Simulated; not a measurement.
# N: band edges against volume, part 2 of 5

How does the volume move the gap of N? The cell was relaxed beforehand at this level; its volume lies 30.6 % under that of the starting entry.

DFT LDA, scalar-relativistic, plane waves, PAW.

So far: Set-up; Tighter thresholds.

**3. Another volume, V/V0 1.06**

Only what the input leaves free is relaxed, among it some of the cell's degrees of freedom.

The next volume of the series.

The cell differs from the one that the last finished run ended in (a 3.509 → 3.578 Å, b 3.509 → 3.578 Å, c 6.860 → 6.994 Å).

input.yaml

```yaml
crystal:
  lattice:
    - [3.577752239, -2.478e-07, 0.0]
    - [-1.7888759049, 3.0984244514, 0.0]
    - [0.0, 0.0, 6.9940805487]
  atoms:
    - { symbol: "N", position: [0.3333333333, 0.6666666667, 0.3297478716] }
    - { symbol: "N", position: [0.3333333333, 0.6666666667, 0.1702521284] }
    - { symbol: "N", position: [0.6666666667, 0.3333333333, 0.8297478716] }
    - { symbol: "N", position: [0.6666666667, 0.3333333333, 0.6702521284] }
kpoints:
  mp_grid: { grid: [9, 9, 4] }
hamiltonian:
  xc: lda
scf:
  occupations: { method: gaussian, width: 0.02 }
output:
  forces: true
  stress: true
  eigenvalues: true
  write_density: true
  write_potential: true
  elf: true
  volumetric_format: npy
relax:
  adjacent_minimum: "off"
  f_tol: 0.001
  max_steps: 60
  cell: { stress_tol: 0.02, fix: [volume] }
```

Started as:

```console
dft run input.yaml --threads 4 --pin off --max-ram 8192MiB --backend cpu --events-out ev --progress --plain --runs-dir out
```

Numbers of over 12 decimals in the logs are rounded to 6 here.

The program printed:

```text
[...]
Crystal: 4 atoms, lattice volume = 77.532 Å³
Basis set: ecut = 420 eV, 1517 PW (Γ)
Bands: 14, of which v1, the nominal top of the filled ones, is band 10 counted from 1 (9 counted from 0)
Symmetry: 24 space group operations
[...]
k-points: 36 of 324
[...]
SCF iter   1: F=—  HF=-1494.452163 eV  |F-HF|=—  |Δ(HF+E_count)|=         —  Δρ=7.42e-3  dr2=4.77e-2  ethr=1.77e-3  ⟨swp⟩=5.4  Hψ=2759  notcnv=0
[...]
SCF iter   6: F=-1494.436909 eV  HF=-1494.436909 eV  |F-HF|=5.57e-10  |Δ(HF+E_count)|=   2.96e-8  Δρ=1.58e-6  dr2=9.65e-10  ethr=2.06e-10  ⟨swp⟩=5.7  Hψ=3007  notcnv=0
SCF 1 converged in 6 iterations: F = -1494.436909 eV  dr2 = 9.65e-10
[...]
relax step   1: F+E_penalty+E_count = -1494.43690862 eV  Δ(F+E_penalty+E_count) = +0.000e0 eV  max|allowed force component| = 2.891e0 eV/Å  Δτ_max = 0.0000 Å  P = -4.672 GPa  Ω = 77.532 Å³  fix = [volume]  reactions: volume -4.672 GPa  (6 SCF iters, dr2 threshold 1.00e-7 eV, accepted)
[...]
SCF iter   5: F=-1494.500089 eV  HF=-1494.500089 eV  |F-HF|=3.98e-9  |Δ(HF+E_count)|=   3.31e-7  Δρ=4.64e-6  dr2=4.24e-9  ethr=7.76e-10  ⟨swp⟩=6.0  Hψ=3100  notcnv=0
SCF 2 converged in 5 iterations: F = -1494.500089 eV  dr2 = 4.24e-9
[...]
relax step   2: F+E_penalty+E_count = -1494.50008890 eV  Δ(F+E_penalty+E_count) = -6.318e-2 eV  max|allowed force component| = 2.100e-1 eV/Å  Δτ_max = 0.0113 Å  P = +0.086 GPa  Ω = 77.532 Å³  energy of the carried Pulay correction = -1.467e-16 eV  fix = [volume]  reactions: volume +0.086 GPa  (5 SCF iters, dr2 threshold 4.00e-7 eV, accepted)
[...]
SCF iter   4: F=-1494.500387 eV  HF=-1494.500387 eV  |F-HF|=1.90e-9  |Δ(HF+E_count)|=   2.60e-7  Δρ=2.44e-6  dr2=1.28e-9  ethr=2.00e-9  ⟨swp⟩=7.7  Hψ=2982  notcnv=0
SCF 3 converged in 4 iterations: F = -1494.500387 eV  dr2 = 1.28e-9
relax step   3: F+E_penalty+E_count = -1494.50038724 eV  Δ(F+E_penalty+E_count) = -2.983e-4 eV  max|allowed force component| = 1.669e-2 eV/Å  Δτ_max = 0.0007 Å  P = -0.255 GPa  Ω = 77.532 Å³  fix = [volume]  reactions: volume -0.255 GPa  (4 SCF iters, dr2 threshold 4.00e-7 eV, accepted)
[... from here on, the SCF cycles and remarks between the steps are left out ...]
relax step   4: F+E_penalty+E_count = -1494.50039084 eV  Δ(F+E_penalty+E_count) = -3.601e-6 eV  max|allowed force component| = 1.560e-3 eV/Å  Δτ_max = 0.0002 Å  P = -0.233 GPa  Ω = 77.532 Å³  energy of the carried Pulay correction = -1.467e-16 eV  fix = [volume]  reactions: volume -0.233 GPa  (3 SCF iters, dr2 threshold 1.74e-8 eV, accepted)
relax step   5: F+E_penalty+E_count = -1494.50039351 eV  Δ(F+E_penalty+E_count) = -2.669e-6 eV  max|allowed force component| = 3.832e-3 eV/Å  Δτ_max = 0.0003 Å  P = -0.225 GPa  Ω = 77.532 Å³  energy of the carried Pulay correction = +1.663e-15 eV  fix = [volume]  reactions: volume -0.225 GPa  (4 SCF iters, dr2 threshold 1.52e-10 eV, accepted)
relax step   6: F+E_penalty+E_count = -1494.50039414 eV  Δ(F+E_penalty+E_count) = -6.341e-7 eV  max|allowed force component| = 4.995e-3 eV/Å  Δτ_max = 0.0001 Å  P = -0.239 GPa  Ω = 77.532 Å³  energy of the carried Pulay correction = +5.674e-15 eV  fix = [volume]  reactions: volume -0.239 GPa  (3 SCF iters, dr2 threshold 9.18e-10 eV, accepted)
relax step   7: F+E_penalty+E_count = -1494.50039493 eV  Δ(F+E_penalty+E_count) = -7.888e-7 eV  max|allowed force component| = 3.998e-5 eV/Å  Δτ_max = 0.0002 Å  P = -0.232 GPa  Ω = 77.532 Å³  energy of the carried Pulay correction = +2.456e-14 eV  fix = [volume]  reactions: volume -0.232 GPa  (4 SCF iters, dr2 threshold 1.56e-9 eV, accepted)
relax step   8: F+E_penalty+E_count = -1494.50030512 eV  Δ(F+E_penalty+E_count) = +8.981e-5 eV  max|allowed force component| = 2.780e-4 eV/Å  Δτ_max = 0.0000 Å  P = -0.237 GPa  Ω = 77.532 Å³  fix = [volume]  reactions: volume -0.237 GPa  stress off target by 9.13e-2 GPa on what of the cell is left free  SCF on the basis re-selected at this cell (its energy is not comparable with the rows above)  (4 SCF iters)
relax step   9: F+E_penalty+E_count = -1494.49999337 eV  Δ(F+E_penalty+E_count) = +3.117e-4 eV  max|allowed force component| = 6.360e-3 eV/Å  Δτ_max = 0.0045 Å  P = -0.219 GPa  Ω = 77.532 Å³  energy of the carried Pulay correction = -5.841e-4 eV  fix = [volume]  reactions: volume -0.219 GPa  (5 SCF iters, dr2 threshold 2.08e-8 eV, accepted)
relax step  10: F+E_penalty+E_count = -1494.49998989 eV  Δ(F+E_penalty+E_count) = +3.483e-6 eV  max|allowed force component| = 9.938e-5 eV/Å  Δτ_max = 0.0001 Å  P = -0.228 GPa  Ω = 77.532 Å³  energy of the carried Pulay correction = -5.878e-4 eV  fix = [volume]  reactions: volume -0.228 GPa  (3 SCF iters, dr2 threshold 2.53e-9 eV, accepted)
relax step  11: F+E_penalty+E_count = -1494.50067954 eV  Δ(F+E_penalty+E_count) = -6.897e-4 eV  max|allowed force component| = 2.147e-3 eV/Å  Δτ_max = 0.0000 Å  P = -0.225 GPa  Ω = 77.532 Å³  fix = [volume]  reactions: volume -0.225 GPa  stress off target by 6.95e-2 GPa on what of the cell is left free  SCF on the basis re-selected at this cell (its energy is not comparable with the rows above)  (5 SCF iters)
relax step  12: F+E_penalty+E_count = -1494.50037934 eV  Δ(F+E_penalty+E_count) = +3.002e-4 eV  max|allowed force component| = 2.332e-3 eV/Å  Δτ_max = 0.0032 Å  P = -0.210 GPa  Ω = 77.532 Å³  energy of the carried Pulay correction = -4.275e-4 eV  fix = [volume]  reactions: volume -0.210 GPa  (5 SCF iters, dr2 threshold 1.21e-8 eV, accepted)
relax step  13: F+E_penalty+E_count = -1494.50039177 eV  Δ(F+E_penalty+E_count) = -1.243e-5 eV  max|allowed force component| = 4.908e-5 eV/Å  Δτ_max = 0.0001 Å  P = -0.214 GPa  Ω = 77.532 Å³  energy of the carried Pulay correction = -4.152e-4 eV  fix = [volume]  reactions: volume -0.214 GPa  (4 SCF iters, dr2 threshold 3.40e-10 eV, accepted)
relax step  14: F+E_penalty+E_count = -1494.50097523 eV  Δ(F+E_penalty+E_count) = -5.835e-4 eV  max|allowed force component| = 1.703e-3 eV/Å  Δτ_max = 0.0000 Å  P = -0.210 GPa  Ω = 77.532 Å³  fix = [volume]  reactions: volume -0.210 GPa  stress off target by 5.21e-2 GPa on what of the cell is left free  SCF on the basis re-selected at this cell (its energy is not comparable with the rows above)  (5 SCF iters)
relax step  15: F+E_penalty+E_count = -1494.50074794 eV  Δ(F+E_penalty+E_count) = +2.273e-4 eV  max|allowed force component| = 3.473e-3 eV/Å  Δτ_max = 0.0022 Å  P = -0.196 GPa  Ω = 77.532 Å³  energy of the carried Pulay correction = -2.980e-4 eV  fix = [volume]  reactions: volume -0.196 GPa  (5 SCF iters, dr2 threshold 6.79e-9 eV, accepted)
relax step  16: F+E_penalty+E_count = -1494.50074035 eV  Δ(F+E_penalty+E_count) = +7.596e-6 eV  max|allowed force component| = 1.668e-4 eV/Å  Δτ_max = 0.0001 Å  P = -0.200 GPa  Ω = 77.532 Å³  energy of the carried Pulay correction = -3.058e-4 eV  fix = [volume]  reactions: volume -0.200 GPa  (4 SCF iters, dr2 threshold 7.54e-10 eV, accepted)
relax step  17: F+E_penalty+E_count = -1494.50124024 eV  Δ(F+E_penalty+E_count) = -4.999e-4 eV  max|allowed force component| = 9.298e-4 eV/Å  Δτ_max = 0.0000 Å  P = -0.198 GPa  Ω = 77.532 Å³  fix = [volume]  reactions: volume -0.198 GPa  stress off target by 3.77e-2 GPa on what of the cell is left free  SCF on the basis re-selected at this cell (its energy is not comparable with the rows above)  (5 SCF iters)
relax step  18: F+E_penalty+E_count = -1494.50103697 eV  Δ(F+E_penalty+E_count) = +2.033e-4 eV  max|allowed force component| = 1.953e-5 eV/Å  Δτ_max = 0.0018 Å  P = -0.190 GPa  Ω = 77.532 Å³  energy of the carried Pulay correction = -2.427e-4 eV  fix = [volume]  reactions: volume -0.190 GPa  (5 SCF iters, dr2 threshold 3.56e-9 eV, accepted)
relax step  19: F+E_penalty+E_count = -1494.50128326 eV  Δ(F+E_penalty+E_count) = -2.463e-4 eV  max|allowed force component| = 9.901e-4 eV/Å  Δτ_max = 0.0000 Å  P = -0.191 GPa  Ω = 77.532 Å³  fix = [volume]  reactions: volume -0.191 GPa  stress off target by 2.61e-2 GPa on what of the cell is left free  SCF on the basis re-selected at this cell (its energy is not comparable with the rows above)  (5 SCF iters)
relax step  20: F+E_penalty+E_count = -1494.50114304 eV  Δ(F+E_penalty+E_count) = +1.402e-4 eV  max|allowed force component| = 1.282e-3 eV/Å  Δτ_max = 0.0012 Å  P = -0.183 GPa  Ω = 77.532 Å³  energy of the carried Pulay correction = -1.575e-4 eV  fix = [volume]  reactions: volume -0.183 GPa  (5 SCF iters, dr2 threshold 1.70e-9 eV, accepted)
relax step  21: F+E_penalty+E_count = -1494.50114349 eV  Δ(F+E_penalty+E_count) = -4.424e-7 eV  max|allowed force component| = 3.872e-5 eV/Å  Δτ_max = 0.0000 Å  P = -0.185 GPa  Ω = 77.532 Å³  energy of the carried Pulay correction = -1.571e-4 eV  fix = [volume]  reactions: volume -0.185 GPa  (3 SCF iters, dr2 threshold 1.03e-10 eV, accepted)
[...]
SCF iter   4: F=-1494.501302 eV  HF=-1494.501302 eV  |F-HF|=6.82e-13  |Δ(HF+E_count)|=  1.82e-11  Δρ=1.10e-7  dr2=2.77e-12  ethr=1.00e-12  ⟨swp⟩=5.8  Hψ=2237  notcnv=0
SCF 22 converged in 4 iterations: F = -1494.501302 eV  dr2 = 2.77e-12
relax step  22: F+E_penalty+E_count = -1494.50130221 eV  Δ(F+E_penalty+E_count) = -1.587e-4 eV  max|allowed force component| = 6.940e-4 eV/Å  Δτ_max = 0.0000 Å  P = -0.186 GPa  Ω = 77.532 Å³  fix = [volume]  reactions: volume -0.186 GPa  stress off target by 1.83e-2 GPa on what of the cell is left free  SCF on the basis re-selected at this cell (its energy is not comparable with the rows above)  (4 SCF iters)
[...]
SCF converged after 4 iterations
Free energy (F): -1494.501302 eV
[...]
Internal energy: -1494.501302 eV  (E = F + TS)
E sigma→0 (E₀):  -1494.501302 eV
Fermi energy:    -1.349860 eV
[...]
--- Forces (eV/Å), atoms counted from 1 ---
  atom   1  N     -0.00000000    -0.00000000    -0.00069395
  atom   2  N     -0.00000000     0.00000000     0.00069395
  atom   3  N      0.00000000    -0.00000000    -0.00069395
  atom   4  N      0.00000000     0.00000000     0.00069395
  max |Σ_I F_I| component: 1.23e-18 eV/Å
--- Stress (GPa, compression-positive) ---
       -0.176439      -0.000000       0.000000
       -0.000000      -0.176439       0.000000
        0.000000       0.000000      -0.203843
  P = ⅓ Tr σ = -0.1856 GPa (-1.856 kbar)
--- Band table (eV; the first three rows and the last of 36) ---
  k-point 0: bands = [... 6 lower, -6.4697, -6.3813, -6.3813, -4.5941, 3.2451, 3.2451, 3.7727, 3.7727]
  k-point 1: bands = [... 6 lower, -6.3995, -6.3995, -6.0379, -4.7994, 3.3183, 3.3183, 3.6906, 3.6906]
  k-point 2: bands = [... 6 lower, -6.4428, -6.4428, -5.3420, -5.3420, 3.5012, 3.5012, 3.5012, 3.5012]
  k-point 35: bands = [... 6 lower, -6.8818, -6.8818, -5.1842, -5.1842, 2.6432, 2.6432, 2.8637, 2.8637]
--- Relaxed structure (16 steps of the walk, 16 accepted, 6 SCFs on fresh bases) ---
[...]
cell:  # Å, volume = 77.5321 Å³
    - [3.617871, -2.5057802565679665e-7, -7.341407956755083e-19]
    - [-1.808935, 3.133168, 3.6707035380259914e-19]
    - [-1.4351580310688667e-18, 0, 6.839826]
  atoms:
    - { symbol: N, position: [0.333333, 0.666667, 0.329981] }
    - { symbol: N, position: [0.333333, 0.666667, 0.170019] }
    - { symbol: N, position: [0.666667, 0.333333, 0.829981] }
    - { symbol: N, position: [0.666667, 0.333333, 0.670019] }
```

Wall time 9.4 s (4 threads of Arm Neoverse V2, shared host); peak memory 0.41 GiB; 34 s of CPU time.

Step by step:

| step | energy less that of the first step (eV) | largest force component (eV/Å) | pressure (GPa) | volume (Å³) |
| --- | --- | --- | --- | --- |
| 1 | 0.0000 | 2.8905 | -4.67 | 77.53 |
| 2 | -0.0632 | 0.2100 | 0.09 | 77.53 |
| 3 | -0.0635 | 0.0167 | -0.26 | 77.53 |
| 4 | -0.0635 | 0.0016 | -0.23 | 77.53 |
| 5 | -0.0635 | 0.0038 | -0.23 | 77.53 |
| 6 | -0.0635 | 0.0050 | -0.24 | 77.53 |
| 7 | -0.0635 | 0.0000 | -0.23 | 77.53 |
| 8* | -0.0634 | 0.0003 | -0.24 | 77.53 |
| 9 | -0.0631 | 0.0064 | -0.22 | 77.53 |
| 10 | -0.0631 | 0.0001 | -0.23 | 77.53 |
| 11* | -0.0638 | 0.0021 | -0.22 | 77.53 |
| 12 | -0.0635 | 0.0023 | -0.21 | 77.53 |
| 13 | -0.0635 | 0.0000 | -0.21 | 77.53 |
| 14* | -0.0641 | 0.0017 | -0.21 | 77.53 |
| 15 | -0.0638 | 0.0035 | -0.20 | 77.53 |
| 16 | -0.0638 | 0.0002 | -0.20 | 77.53 |
| 17* | -0.0643 | 0.0009 | -0.20 | 77.53 |
| 18 | -0.0641 | 0.0000 | -0.19 | 77.53 |
| 19* | -0.0644 | 0.0010 | -0.19 | 77.53 |
| 20 | -0.0642 | 0.0013 | -0.18 | 77.53 |
| 21 | -0.0642 | 0.0000 | -0.18 | 77.53 |
| 22* | -0.0644 | 0.0007 | -0.19 | 77.53 |

Relaxation steps marked * repeat the geometry before them on a plane-wave basis chosen anew for their cell, so energy and pressure can jump there.

The run keeps the 24 symmetry operations that it works with, so distortions that break them were not tested.

| conventional cell, symmetrised | before | after | change |
| --- | --- | --- | --- |
| a (Å) | 3.578 | 3.618 | +1.1 % |
| b (Å) | 3.578 | 3.618 | +1.1 % |
| c (Å) | 6.994 | 6.840 | -2.2 % |
| volume (Å³/atom) | 19.38 | 19.38 | +0.0 % |

Final coordinates:

```xyz
4
Lattice="3.6179 0.0000 0.0000 -1.8089 3.1332 0.0000 0.0000 0.0000 6.8398" Properties=species:S:1:pos:R:3 pbc="T T T"
N     0.0000    2.0888    2.2570
N     0.0000    2.0888    1.1629
N     1.8089    1.0444    5.6769
N     1.8089    1.0444    4.5828
```

This step gave:

- free energy: -1494.5013 eV
- pressure: -0.1856 GPa
- energy per atom: -373.6253 eV
- volume per atom: 19.38 Å³
- VBM k: 0, 0, 0
- CBM k: 0.3333, 0.3333, 0
- gap on the ground-state mesh: 6.489 eV
- direct gap on the ground-state mesh: 6.775 eV

Electrostatic potential energy in the ac plane at fractional y = 0.333, with atoms of N within 0.2 Å of it. With pseudopotentials it is smooth inside the atoms' cores, unlike the true potential.

Ten even steps from '_' (-60 eV) to '@' (5 eV), each cell a mean:
```
@@@@@@@@@@@@@@@@@@@@@@@@@@@@
@@@@@@@@@@@@@@@@##**##%%@@@@
@@@@@@@@@@@@@@**--..::++%%@@
@@@@@@@@@@@@%%++______--##@@
@@@@@@@@@@@@%%++..____--##@@
@@@@@@@@@@@@%%##::__..++%%@@
@@@@@@@@@@@@%%**..____==%%@@
@@@@@@@@@@@@%%==______--##@@
@@@@@@@@@@@@%%**::__..==%%@@
@@@@@@@@@@@@@@%%**++++##@@@@
@@@@@@@@@@@@@@@@@@%%@@@@@@@@
@@@@@@@@@@@@@@@@@@@@@@@@@@@@
@@@@@@@@@@@@@@@@@@@@@@@@@@@@
@@@@@@@@@@@@@@@@@@@@@@@@@@@@
@@@@@@@@@@@@@@@@@@@@@@@@@@@@
@@@@@@@@@@@@@@@@@@@@@@@@@@@@
@@@@@@@@@@@@@@@@@@@@@@@@@@@@
@@@@@@@@@@@@@@@@@@@@@@@@@@@@
@@@@@@@@@@@@@@@@@@@@@@@@@@@@
@@@@@@@@@@@@@@@@@@@@@@@@@@@@
@@@@@@@@@@@@@@@@@@@@@@@@@@@@
@@@@@@@@@@@@@@@@@@@@@@@@@@@@
@@@@@@@@@@@@@@@@@@@@@@@@@@@@
@@@@@@@@@@@@@@@@@@@@@@@@@@@@
```
Columns run along a (3.6 Å; values clipped at the 3rd and 97th percentile), rows up along c (6.8 Å). Atoms in or near the plane, at fractional coordinates: N at (0.67, 0.83), N at (0.67, 0.67).

Valence density in the ac plane at fractional y = 0.333, with atoms of N within 0.2 Å of it. It is the smooth field of the valence electrons, not physical close to the nuclei.

Values in e/Å³, 24 rows by 14 columns, each cell a mean:
```
0.0 0.0 0.0 0.0 0.0 0.0 0.1 0.2 0.3 0.4 0.4 0.3 0.1 0.1
0.0 0.0 0.0 0.0 0.0 0.1 0.2 0.5 1.0 1.4 1.2 0.7 0.3 0.1
0.1 0.0 0.0 0.0 0.0 0.1 0.4 1.1 2.5 3.4 3.0 1.5 0.6 0.2
0.1 0.0 0.0 0.0 0.1 0.2 0.5 1.4 2.9 3.7 3.4 2.0 0.8 0.3
0.1 0.0 0.0 0.0 0.1 0.2 0.6 1.4 3.1 4.3 3.8 2.0 0.8 0.3
0.1 0.0 0.0 0.0 0.1 0.2 0.5 1.4 3.1 4.4 3.8 1.9 0.8 0.3
0.1 0.0 0.0 0.0 0.1 0.2 0.5 1.4 3.1 4.4 3.8 2.0 0.8 0.3
0.1 0.0 0.0 0.0 0.1 0.2 0.6 1.5 3.0 3.8 3.4 2.0 0.8 0.3
0.1 0.0 0.0 0.0 0.0 0.1 0.5 1.2 2.8 3.7 3.3 1.8 0.7 0.2
0.0 0.0 0.0 0.0 0.0 0.1 0.3 0.7 1.4 2.0 1.7 0.9 0.4 0.1
0.0 0.0 0.0 0.0 0.0 0.1 0.1 0.3 0.5 0.7 0.6 0.4 0.2 0.1
0.0 0.0 0.0 0.0 0.0 0.0 0.1 0.1 0.1 0.2 0.1 0.1 0.1 0.0
0.0 0.0 0.0 0.0 0.0 0.0 0.0 0.0 0.0 0.1 0.1 0.0 0.0 0.0
0.1 0.1 0.1 0.1 0.1 0.0 0.0 0.0 0.0 0.0 0.0 0.0 0.0 0.0
0.1 0.1 0.1 0.1 0.1 0.1 0.0 0.0 0.0 0.0 0.0 0.0 0.0 0.0
0.1 0.2 0.2 0.2 0.1 0.1 0.0 0.0 0.0 0.0 0.0 0.0 0.0 0.1
0.1 0.2 0.2 0.2 0.1 0.1 0.0 0.0 0.0 0.0 0.0 0.0 0.0 0.1
0.1 0.2 0.2 0.2 0.1 0.1 0.0 0.0 0.0 0.0 0.0 0.0 0.0 0.1
0.1 0.2 0.2 0.2 0.1 0.1 0.0 0.0 0.0 0.0 0.0 0.0 0.0 0.1
0.1 0.2 0.2 0.2 0.1 0.1 0.0 0.0 0.0 0.0 0.0 0.0 0.0 0.1
0.1 0.1 0.2 0.1 0.1 0.1 0.0 0.0 0.0 0.0 0.0 0.0 0.0 0.0
0.1 0.1 0.1 0.1 0.1 0.0 0.0 0.0 0.0 0.0 0.0 0.0 0.0 0.0
0.0 0.0 0.1 0.1 0.0 0.0 0.0 0.0 0.0 0.0 0.0 0.0 0.0 0.0
0.0 0.0 0.0 0.0 0.0 0.0 0.0 0.1 0.1 0.1 0.1 0.1 0.0 0.0
```
Columns run along a (3.6 Å), rows up along c (6.8 Å). Atoms in or near the plane, at fractional coordinates: N at (0.67, 0.83), N at (0.67, 0.67).

ELF in the ac plane at fractional y = 0.333, with atoms of N within 0.2 Å of it. It is the smooth field of the valence electrons, not physical close to the nuclei.

Values, 24 rows by 14 columns, each cell a mean:
```
0.04 0.01 0.01 0.01 0.02 0.15 0.52 0.82 0.93 0.95 0.94 0.89 0.66 0.28
0.17 0.02 0.01 0.01 0.09 0.42 0.79 0.91 0.95 0.96 0.96 0.93 0.86 0.62
0.34 0.07 0.01 0.03 0.21 0.58 0.82 0.88 0.85 0.81 0.83 0.88 0.85 0.72
0.36 0.09 0.01 0.04 0.24 0.55 0.74 0.75 0.52 0.27 0.39 0.70 0.76 0.66
0.31 0.09 0.01 0.04 0.21 0.47 0.66 0.70 0.54 0.35 0.44 0.67 0.69 0.57
0.28 0.08 0.01 0.04 0.19 0.43 0.64 0.76 0.80 0.79 0.80 0.79 0.69 0.54
0.30 0.09 0.01 0.04 0.20 0.45 0.65 0.72 0.64 0.52 0.58 0.71 0.69 0.55
0.35 0.09 0.01 0.04 0.23 0.52 0.70 0.71 0.45 0.18 0.30 0.65 0.73 0.63
0.35 0.08 0.01 0.03 0.23 0.58 0.80 0.84 0.77 0.66 0.71 0.83 0.83 0.71
0.23 0.04 0.01 0.02 0.13 0.50 0.82 0.91 0.94 0.95 0.95 0.93 0.87 0.68
0.06 0.01 0.01 0.01 0.04 0.23 0.64 0.87 0.94 0.96 0.95 0.91 0.77 0.41
0.02 0.03 0.06 0.05 0.02 0.03 0.18 0.48 0.75 0.84 0.81 0.61 0.28 0.06
0.05 0.18 0.30 0.25 0.11 0.03 0.03 0.09 0.25 0.36 0.32 0.14 0.04 0.02
0.29 0.52 0.63 0.57 0.39 0.16 0.04 0.01 0.02 0.02 0.02 0.01 0.02 0.06
0.45 0.62 0.68 0.64 0.52 0.30 0.09 0.02 0.01 0.00 0.00 0.01 0.04 0.17
0.46 0.56 0.60 0.58 0.50 0.33 0.14 0.04 0.01 0.00 0.00 0.01 0.07 0.23
0.39 0.47 0.51 0.49 0.42 0.29 0.14 0.05 0.01 0.00 0.00 0.02 0.08 0.22
0.35 0.44 0.48 0.46 0.39 0.26 0.13 0.05 0.01 0.00 0.00 0.02 0.08 0.20
0.37 0.45 0.49 0.47 0.41 0.28 0.13 0.05 0.01 0.00 0.00 0.02 0.08 0.21
0.44 0.53 0.57 0.55 0.47 0.32 0.14 0.04 0.01 0.00 0.00 0.02 0.08 0.23
0.47 0.61 0.66 0.64 0.53 0.32 0.11 0.03 0.01 0.00 0.00 0.01 0.05 0.20
0.36 0.57 0.66 0.61 0.45 0.21 0.05 0.01 0.01 0.01 0.01 0.01 0.02 0.10
0.10 0.28 0.42 0.36 0.18 0.05 0.02 0.04 0.13 0.20 0.17 0.06 0.02 0.02
0.02 0.06 0.11 0.09 0.04 0.02 0.09 0.31 0.60 0.72 0.68 0.43 0.14 0.03
```
Columns run along a (3.6 Å), rows up along c (6.8 Å). Atoms in or near the plane, at fractional coordinates: N at (0.67, 0.83), N at (0.67, 0.67).

The relaxation ends with a largest force component of 6.9e-4 eV/Å.

[end of part 2 of 5]

[Launcher and loader lines and one remark on files are left out of these logs.]

[Logs are printed without paths, hosts, clocks, repeated set-up lines and the standing remarks that a program may print on its own settings, such as how far it seeks lower states.]

[Hosts, paths, dates, database ids (printed as entryN), source tags and the programs' standing remarks are cut or masked in the printed files.]
